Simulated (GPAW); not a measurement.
## I K-edge XANES of AgI (F-43m)

How does the I K edge of AgI (F-43m) move when the bonds are compressed or stretched?

Main program and level: GPAW 26.7.0; X-ray absorption from dipole matrix elements to empty bands, plane-wave PAW revPBE.

Most raw output is cut from this account.

The database entry behind the starting cell differs from later determinations by our own check (about 0.3 % short), so it need not match the best structure at ambient conditions.

## 1. Set-up

Symmetry: F-43m, No. 216, cubic system. The conventional cell has a = 6.473 Å, b = 6.473 Å, c = 6.473 Å, α = 90.00°, β = 90.00°, γ = 90.00°. I has 4 Ag at 2.80 Å nearest. Nearest to Ag lie 4 I at 2.80 Å. Farther neighbours and most contacts between anions are not listed.

Structure file:

```xyz
2
Lattice="0.0000 3.2365 3.2365 3.2365 0.0000 3.2365 3.2365 3.2365 0.0000" Properties=species:S:1:pos:R:3 pbc="T T T"
I     4.8548    4.8548    4.8548
Ag    0.0000    0.0000    0.0000
```

## 2. Ground state of the crystal

A plain self-consistent run shows whether there is a gap, which decides the set-up of the core-hole run.

scf.py

```python
import numpy as np
from ase import Atoms
from ase.parallel import parprint, paropen
from gpaw import GPAW, PW, FermiDirac, Mixer, MixerDif, setup_paths
from gpaw.test import gen
setup_paths.insert(0, '.')
gen('I', name='nch1s', xcname='revPBE', corehole=(1, 0, 0), write_xml=True)
from gpaw.mpi import world
world.barrier()

atoms = Atoms('IAg',
    cell=[[0, 3.2365, 3.2365],
     [3.2365, 0, 3.2365],
     [3.2365, 3.2365, 0]],
    scaled_positions=[[0.75, 0.75, 0.75],
     [0, 0, 0]],
    pbc=True)
atoms.calc = calc = GPAW(legacy_gpaw=True, mode=PW(430), xc='revPBE', setups={0: 'nch1s'},
    kpts={'size': (7, 7, 7), 'gamma': True}, occupations=FermiDirac(0.05),
    charge=0, mixer=Mixer(0.1, 5, 50), maxiter=150,
    convergence={'density': 0.0001}, txt='scf.txt')
energy = atoms.get_potential_energy() + calc.get_reference_energy()
ef = calc.get_fermi_level()
out = dict(energy=energy, fermi=ef, forces=atoms.get_forces().tolist())
parprint(f'all-electron energy {energy:.4f} eV, Fermi level {ef:.4f} eV')
ev = np.array([[calc.get_eigenvalues(k, s) for k in range(len(calc.get_ibz_k_points()))] for s in range(calc.get_number_of_spins())])
out['homo'], out['lumo'], out['counts'] = ev[ev < ef].max(), ev[ev > ef].min(), sorted(set((ev < ef).sum((0, 2)).tolist()))
out['filled'] = (ev[:, 0] < ef).sum(1).tolist()
import json
with paropen('out.json', 'w') as f:
    json.dump(out, f)
```

Started as:

```bash
OMP_NUM_THREADS=1 mpirun -n 2 gpaw python scf.py
```

It took 7.1 s on 2 MPI ranks of Arm Neoverse V2, shared host; peak memory 0.18 GiB.

The mesh shows a gap of 1.49 eV, so the hole is first treated in a charged cell, without the excited electron.

## 3. Supercell without a hole, the energy reference

The photon energy needs a difference of total energies, so the cell and mesh of the coming hole run are first run without a hole.

scf.py: that of step 2 with these lines changed.

```diff
@@ -10,11 +10,17 @@
 
-atoms = Atoms('IAg',
-    cell=[[0, 3.2365, 3.2365],
-     [3.2365, 0, 3.2365],
-     [3.2365, 3.2365, 0]],
+atoms = Atoms('I4Ag4',
+    cell=[[0, 0, 6.473],
+     [6.473, 0, 0],
+     [0, 6.473, 0]],
     scaled_positions=[[0.75, 0.75, 0.75],
-     [0, 0, 0]],
+     [0.75, 0.25, 0.25],
+     [0.25, 0.25, 0.75],
+     [0.25, 0.75, 0.25],
+     [0, 0, 0],
+     [0, 0.5, 0.5],
+     [0.5, 0.5, 0],
+     [0.5, 0, 0.5]],
     pbc=True)
 atoms.calc = calc = GPAW(legacy_gpaw=True, mode=PW(430), xc='revPBE', setups={0: 'nch1s'},
-    kpts={'size': (7, 7, 7), 'gamma': True}, occupations=FermiDirac(0.05),
+    kpts={'size': (3, 3, 3), 'gamma': True}, occupations=FermiDirac(0.02),
     charge=0, mixer=Mixer(0.1, 5, 50), maxiter=150,
```

It took 21 s on 2 MPI ranks; peak memory 0.26 GiB.

Reference energy: -1352622.719 eV with the cores included.

## 4. Spectrum with FCH, I atom 1

The holes are 6.5 Å apart. In GPAW the data set carries the hole's charge, so charge=0 means a charged cell and charge=-1 a neutral one. The excited electron is left out and a uniform background balances the charge. After the field has converged, empty bands are computed with the density fixed and the dipole matrix elements are summed.

The absorber has 4 Ag at 2.80 Å (tetrahedral, site symmetry -43m).

xas.py

```python
import numpy as np
from ase import Atoms
from ase.parallel import parprint, paropen
from gpaw import GPAW, PW, FermiDirac, Mixer, MixerDif, setup_paths
from gpaw.test import gen
setup_paths.insert(0, '.')
gen('I', name='fch1s', xcname='revPBE', corehole=(1, 0, 1), write_xml=True)
from gpaw.mpi import world
world.barrier()

atoms = Atoms('I4Ag4',
    cell=[[0, 0, 6.473],
     [6.473, 0, 0],
     [0, 6.473, 0]],
    scaled_positions=[[0.75, 0.75, 0.75],
     [0.75, 0.25, 0.25],
     [0.25, 0.25, 0.75],
     [0.25, 0.75, 0.25],
     [0, 0, 0],
     [0, 0.5, 0.5],
     [0.5, 0.5, 0],
     [0.5, 0, 0.5]],
    pbc=True)
atoms.calc = calc = GPAW(legacy_gpaw=True, mode=PW(430), xc='revPBE', setups={0: 'fch1s'},
    kpts={'size': (3, 3, 3), 'gamma': True}, occupations=FermiDirac(0.02),
    charge=0, mixer=Mixer(0.1, 5, 50), maxiter=150,
    convergence={'density': 0.0001}, txt='scf.txt')
energy = atoms.get_potential_energy() + calc.get_reference_energy()
ef = calc.get_fermi_level()
out = dict(energy=energy, fermi=ef, forces=atoms.get_forces().tolist())
parprint(f'all-electron energy {energy:.4f} eV, Fermi level {ef:.4f} eV')
ev = np.array([[calc.get_eigenvalues(k, s) for k in range(len(calc.get_ibz_k_points()))] for s in range(calc.get_number_of_spins())])
out['homo'], out['lumo'], out['counts'] = ev[ev < ef].max(), ev[ev > ef].min(), sorted(set((ev < ef).sum((0, 2)).tolist()))
out['filled'] = (ev[:, 0] < ef).sum(1).tolist()

from ase.units import Ha
from gpaw.xas import dipole_matrix_elements
nb = int(calc.get_number_of_electrons() / 2) + 164
top, nb = nb, nb + 8 + nb // 12
nscf = calc.fixed_density(kpts={'size': (3, 3, 3), 'gamma': True}, nbands=nb,
    convergence={'bands': top, 'eigenstates': 1e-5}, maxiter=60, txt='nscf.txt')
cell = atoms.cell.array
ops = [cell.T @ U.T @ np.linalg.inv(cell.T) for U in nscf.wfs.kd.symmetry.op_scc]
filled = [48]  # bands filled in the ground state, by spin
E = np.arange(-6, 34, 0.1)
fwhm = np.interp(E, [4, 25], [10.6, 10.6])
Y, X, zero, highest = 0, 0, 1e9, 1e9
for spin in range(nscf.get_number_of_spins()):
    wfs = nscf.wfs
    A = dipole_matrix_elements(wfs.setups[0])
    eps = np.zeros((wfs.kd.nibzkpts, nb))
    d = np.zeros((3, A.shape[1], wfs.kd.nibzkpts, nb), complex)
    for kpt in wfs.kpt_u:
        if kpt.s == spin and 0 in kpt.P_ani:
            eps[kpt.k] = kpt.eps_n * Ha
            d[:, :, kpt.k] = (kpt.weight * wfs.nspins / 2) ** 0.5 * np.inner(A, kpt.P_ani[0])
    world.sum(eps)
    world.sum(d)
    T = np.einsum('amkn,bmkn->abkn', d, d.conj()).real
    T = sum(np.einsum('ai,ijkn,bj->abkn', R, T, R) for R in ops) / len(ops)
    empty = np.ones_like(eps, bool) & (np.arange(nb) >= filled[spin])
    zero, highest = min(zero, eps[empty].min()), min(highest, eps[:, top - 1].min())
    lines = [(eps, T, empty)] if spin == 0 else lines + [(eps, T, empty)]
for eps, T, empty in lines:
    f = np.einsum('aakn->akn', T).reshape(3, -1)
    x = eps.ravel() - zero
    w = np.interp(x, E, fwhm) / 2.35482
    g = np.exp(-0.5 * ((E[:, None] - x) / w) ** 2) / (w * (2 * np.pi) ** 0.5)
    Y = Y + (f * empty.ravel()) @ g.T
    X = X + (f * ~empty.ravel()) @ g.T
out.update(E=E.round(2).tolist(), xas=Y.tolist(), xes=X.tolist(), zero=zero, valid=highest - zero, nk=len(eps), nb=nb)
for i in range(0, len(E), 10):
    parprint(f'{E[i]:7.2f}', *(f'{v:10.3e}' for v in Y[:, i]))
import json
with paropen('out.json', 'w') as f:
    json.dump(out, f)
```

Started as:

```bash
OMP_NUM_THREADS=1 mpirun -n 2 gpaw python xas.py
```

Elapsed: 99 s, on 2 MPI ranks; peak memory 0.41 GiB; 3.3 min of CPU time.

The I K spectrum, I atom 1, full core hole (charged cell) (energy from the lowest empty level; intensity scaled to a mean of 1 over the first 20 eV):

```tsv
E (eV)	intensity
-2.00	0.32
-1.25	0.39
-0.50	0.46
0.25	0.54
1.00	0.62
1.75	0.70
2.50	0.77
3.25	0.84
4.00	0.90
4.75	0.95
5.50	0.99
6.25	1.01
7.00	1.04
7.75	1.05
8.50	1.06
9.25	1.06
10.00	1.07
10.75	1.07
11.50	1.07
12.25	1.08
13.00	1.08
13.75	1.09
14.50	1.09
15.25	1.10
16.00	1.11
16.75	1.11
17.50	1.12
18.25	1.12
19.00	1.13
19.75	1.14
20.50	1.14
21.25	1.15
22.00	1.15
22.75	1.16
23.50	1.16
24.25	1.17
25.00	1.18
25.75	1.18
26.50	1.19
27.25	1.19
28.00	1.20
28.75	1.20
29.50	1.20
30.25	1.20
31.00	1.20
31.75	1.19
```

Main maxima below 27 eV (height): no clear maximum. A K edge sees empty p states on the absorber.

The energy difference (zero at 33274 eV) isn't read as a photon energy: for so heavy an absorber the terms left out (the hole's spin, the functional's error) amount to tens of eV or more.

## 5. Reference energy of the supercell

The cell changes for the next run, so it gets a reference energy of its own.

The cell differs from the one that the last finished run ended in (a 6.473 → 6.273 Å, b 6.473 → 6.273 Å, c 6.473 → 6.273 Å).

scf.py: that of step 3 with these lines changed.

```diff
@@ -11,5 +11,5 @@
 atoms = Atoms('I4Ag4',
-    cell=[[0, 0, 6.473],
-     [6.473, 0, 0],
-     [0, 6.473, 0]],
+    cell=[[0, 0, 6.2726743],
+     [6.2726743, 0, 0],
+     [0, 6.2726743, 0]],
     scaled_positions=[[0.75, 0.75, 0.75],
```

Started as:

```bash
OMP_NUM_THREADS=1 mpirun -n 2 gpaw python scf.py
```

The job ended after 20 s (2 MPI ranks; peak memory 0.25 GiB).

Reference energy: -1352621.789 eV with the cores included.

## 6. Spectrum with FCH, I atom 1

Shorter bonds are expected to push antibonding states and scattering resonances up, and longer ones down; the cell is scaled to test that.

Changed against the first core-hole run: volume scale from 1 to 0.91.

xas.py: that of step 4 with these lines changed.

```diff
@@ -11,5 +11,5 @@
 atoms = Atoms('I4Ag4',
-    cell=[[0, 0, 6.473],
-     [6.473, 0, 0],
-     [0, 6.473, 0]],
+    cell=[[0, 0, 6.2726743],
+     [6.2726743, 0, 0],
+     [0, 6.2726743, 0]],
     scaled_positions=[[0.75, 0.75, 0.75],
@@ -37,3 +37,3 @@
 from gpaw.xas import dipole_matrix_elements
-nb = int(calc.get_number_of_electrons() / 2) + 164
+nb = int(calc.get_number_of_electrons() / 2) + 149
 top, nb = nb, nb + 8 + nb // 12
```

Started as:

```bash
OMP_NUM_THREADS=1 mpirun -n 2 gpaw python xas.py
```

The job ended after 88 s (2 MPI ranks; peak memory 0.38 GiB).

```tsv
E (eV)	first run	this run
-2.0	0.32	0.32
-1.0	0.41	0.42
0.0	0.51	0.52
1.0	0.62	0.63
2.0	0.72	0.74
3.0	0.82	0.84
4.0	0.90	0.92
5.0	0.96	0.98
6.0	1.01	1.03
7.0	1.04	1.06
8.0	1.05	1.07
9.0	1.06	1.07
10.0	1.07	1.07
11.0	1.07	1.07
12.0	1.08	1.07
13.0	1.08	1.07
14.0	1.09	1.07
15.0	1.10	1.08
16.0	1.11	1.08
17.0	1.11	1.09
18.0	1.12	1.10
19.0	1.13	1.11
20.0	1.14	1.12
21.0	1.15	1.12
22.0	1.15	1.13
23.0	1.16	1.14
24.0	1.17	1.14
25.0	1.18	1.15
26.0	1.18	1.16
27.0	1.19	1.16
28.0	1.20	1.17
29.0	1.20	1.17
30.0	1.20	1.17
31.0	1.20	1.16
32.0	1.19	1.15
```

Against the first run the r.m.s. difference is 2 %. The highest intensity below 24 eV stays at 23.8 eV.

The photon energy of the zero moves by +0.31 eV.

## 7. Supercell without a hole, the energy reference

The cell differs from the one that the last finished run ended in (a 6.273 → 6.341 Å, b 6.273 → 6.341 Å, c 6.273 → 6.341 Å).

scf.py: that of step 5 with these lines changed.

```diff
@@ -11,5 +11,5 @@
 atoms = Atoms('I4Ag4',
-    cell=[[0, 0, 6.2726743],
-     [6.2726743, 0, 0],
-     [0, 6.2726743, 0]],
+    cell=[[0, 0, 6.34086088],
+     [6.34086088, 0, 0],
+     [0, 6.34086088, 0]],
     scaled_positions=[[0.75, 0.75, 0.75],
```

Started as:

```bash
OMP_NUM_THREADS=1 mpirun -n 2 gpaw python scf.py
```

Run time: 18 s. Hardware: 2 MPI ranks; peak memory 0.26 GiB; 35 s of CPU time.

Reference energy: -1352622.182 eV with the cores included.

## 8. Spectrum with FCH, I atom 1

Changed against the first core-hole run: volume scale from 1 to 0.94.

xas.py: that of step 6 with these lines changed.

```diff
@@ -11,5 +11,5 @@
 atoms = Atoms('I4Ag4',
-    cell=[[0, 0, 6.2726743],
-     [6.2726743, 0, 0],
-     [0, 6.2726743, 0]],
+    cell=[[0, 0, 6.34086088],
+     [6.34086088, 0, 0],
+     [0, 6.34086088, 0]],
     scaled_positions=[[0.75, 0.75, 0.75],
@@ -37,3 +37,3 @@
 from gpaw.xas import dipole_matrix_elements
-nb = int(calc.get_number_of_electrons() / 2) + 149
+nb = int(calc.get_number_of_electrons() / 2) + 154
 top, nb = nb, nb + 8 + nb // 12
```

Started as:

```bash
OMP_NUM_THREADS=1 mpirun -n 2 gpaw python xas.py
```

The job ended after 95 s (2 MPI ranks; peak memory 0.39 GiB).

```tsv
E (eV)	first run	this run
-2.0	0.32	0.32
-1.0	0.41	0.41
0.0	0.51	0.52
1.0	0.62	0.63
2.0	0.72	0.73
3.0	0.82	0.83
4.0	0.90	0.91
5.0	0.96	0.98
6.0	1.01	1.02
7.0	1.04	1.05
8.0	1.05	1.06
9.0	1.06	1.07
10.0	1.07	1.07
11.0	1.07	1.07
12.0	1.08	1.07
13.0	1.08	1.07
14.0	1.09	1.08
15.0	1.10	1.08
16.0	1.11	1.09
17.0	1.11	1.10
18.0	1.12	1.11
19.0	1.13	1.12
20.0	1.14	1.12
21.0	1.15	1.13
22.0	1.15	1.14
23.0	1.16	1.14
24.0	1.17	1.15
25.0	1.18	1.16
26.0	1.18	1.16
27.0	1.19	1.17
28.0	1.20	1.18
29.0	1.20	1.18
30.0	1.20	1.18
31.0	1.20	1.18
32.0	1.19	1.17
```

Against the first run the r.m.s. difference is 1 %. The highest intensity below 24 eV stays at 23.8 eV.

The photon energy of the zero moves by +0.20 eV.

## 9. Reference energy of the supercell

The cell differs from the one that the last finished run ended in (a 6.341 → 6.408 Å, b 6.341 → 6.408 Å, c 6.341 → 6.408 Å).

scf.py: that of step 7 with these lines changed.

```diff
@@ -11,5 +11,5 @@
 atoms = Atoms('I4Ag4',
-    cell=[[0, 0, 6.34086088],
-     [6.34086088, 0, 0],
-     [0, 6.34086088, 0]],
+    cell=[[0, 0, 6.40761169],
+     [6.40761169, 0, 0],
+     [0, 6.40761169, 0]],
     scaled_positions=[[0.75, 0.75, 0.75],
```

Started as:

```bash
OMP_NUM_THREADS=1 mpirun -n 2 gpaw python scf.py
```

Wall time 18 s (2 MPI ranks); peak memory 0.26 GiB.

Reference energy: -1352622.486 eV with the cores included.

## 10. Spectrum with FCH, I atom 1

Changed against the first core-hole run: volume scale from 1 to 0.97.

xas.py: that of step 8 with these lines changed.

```diff
@@ -11,5 +11,5 @@
 atoms = Atoms('I4Ag4',
-    cell=[[0, 0, 6.34086088],
-     [6.34086088, 0, 0],
-     [0, 6.34086088, 0]],
+    cell=[[0, 0, 6.40761169],
+     [6.40761169, 0, 0],
+     [0, 6.40761169, 0]],
     scaled_positions=[[0.75, 0.75, 0.75],
@@ -37,3 +37,3 @@
 from gpaw.xas import dipole_matrix_elements
-nb = int(calc.get_number_of_electrons() / 2) + 154
+nb = int(calc.get_number_of_electrons() / 2) + 159
 top, nb = nb, nb + 8 + nb // 12
```

Started as:

```bash
OMP_NUM_THREADS=1 mpirun -n 2 gpaw python xas.py
```

It took 96 s on 2 MPI ranks; peak memory 0.4 GiB; 3.2 min of CPU time.

```tsv
E (eV)	first run	this run
-2.0	0.32	0.32
-1.0	0.41	0.41
0.0	0.51	0.52
1.0	0.62	0.62
2.0	0.72	0.73
3.0	0.82	0.82
4.0	0.90	0.91
5.0	0.96	0.97
6.0	1.01	1.01
7.0	1.04	1.04
8.0	1.05	1.06
9.0	1.06	1.07
10.0	1.07	1.07
11.0	1.07	1.07
12.0	1.08	1.07
13.0	1.08	1.08
14.0	1.09	1.08
15.0	1.10	1.09
16.0	1.11	1.10
17.0	1.11	1.11
18.0	1.12	1.12
19.0	1.13	1.12
20.0	1.14	1.13
21.0	1.15	1.14
22.0	1.15	1.15
23.0	1.16	1.15
24.0	1.17	1.16
25.0	1.18	1.17
26.0	1.18	1.17
27.0	1.19	1.18
28.0	1.20	1.19
29.0	1.20	1.19
30.0	1.20	1.19
31.0	1.20	1.19
32.0	1.19	1.18
```

The scaled spectrum changes by 1 % r.m.s. The highest intensity below 24 eV stays at 23.8 eV.

The photon energy of the zero moves by +0.10 eV.

## 11. The volumes side by side

```tsv
volume	nearest distance (Å)	shift of the zero (eV)
0.91	2.716	+0.31
0.94	2.746	+0.20
0.97	2.775	+0.10
1	2.803	+0.00
```

The curves, each shifted by its zero's change so that they share one photon-energy axis, counted from the zero at V × 1:

```tsv
E (eV)	V × 0.91	V × 0.94	V × 0.97	V × 1
-2.0	0.29	0.30	0.31	0.32
-1.0	0.38	0.39	0.40	0.41
0.0	0.49	0.50	0.51	0.51
1.0	0.60	0.61	0.61	0.62
2.0	0.71	0.71	0.72	0.72
3.0	0.81	0.81	0.82	0.82
4.0	0.90	0.90	0.90	0.90
5.0	0.97	0.96	0.96	0.96
6.0	1.02	1.01	1.01	1.01
7.0	1.05	1.04	1.04	1.04
8.0	1.07	1.06	1.06	1.05
9.0	1.07	1.07	1.06	1.06
10.0	1.07	1.07	1.07	1.07
11.0	1.07	1.07	1.07	1.07
12.0	1.07	1.07	1.07	1.08
13.0	1.07	1.07	1.08	1.08
14.0	1.07	1.08	1.08	1.09
15.0	1.07	1.08	1.09	1.10
16.0	1.08	1.09	1.10	1.11
17.0	1.09	1.10	1.11	1.11
18.0	1.10	1.11	1.11	1.12
19.0	1.10	1.11	1.12	1.13
20.0	1.11	1.12	1.13	1.14
21.0	1.12	1.13	1.14	1.15
22.0	1.13	1.14	1.14	1.15
23.0	1.13	1.14	1.15	1.16
24.0	1.14	1.15	1.16	1.17
25.0	1.15	1.16	1.17	1.18
26.0	1.15	1.16	1.17	1.18
27.0	1.16	1.17	1.18	1.19
28.0	1.16	1.17	1.19	1.20
29.0	1.17	1.18	1.19	1.20
30.0	1.17	1.18	1.19	1.20
31.0	1.16	1.18	1.19	1.20
32.0	1.16	1.17	1.18	1.19
```

## 12. Outcome

```json
{"absorber and edge": "I K, atom 1 of the ground-state input (counted from 1)", "surroundings": "4 Ag at 2.80 Å (tetrahedral, site symmetry -43m)", "highest intensity below 24 eV": "23.8 eV above the zero, height 1.17"}
```

In words: From V × 0.91 to V × 1 the nearest distance grows by 0.087 Å and the zero moves by -0.31 eV. No maximum can be followed through the series. The I K edge of atom 1, with 4 Ag at 2.80 Å (tetrahedral, site symmetry -43m), has its main maxima at no clear maximum above the zero (Gaussian full width 10.6 eV). The script folds with a Gaussian, whereas the core hole's own line is a Lorentzian, so the onset is too steep and the first peak too high. The structure is a published determination, not relaxed.

[Logs are printed without paths, hosts, clocks, repeated set-up lines and the standing remarks that a program may print on its own settings, such as how far it seeks lower states.]

[Hosts, paths, dates, database ids (printed as entryN), source tags and the programs' standing remarks are cut or masked in the printed files.]

[Lists of maxima count a maximum above −3 eV only where it reaches 4 % of the highest in the window and stands out from its surroundings by 2 % of it (1.5 % where it reaches 55 %); shoulders and weaker maxima are passed over, and of the rest the first, up to two pre-edge ones and the few strongest are named.]
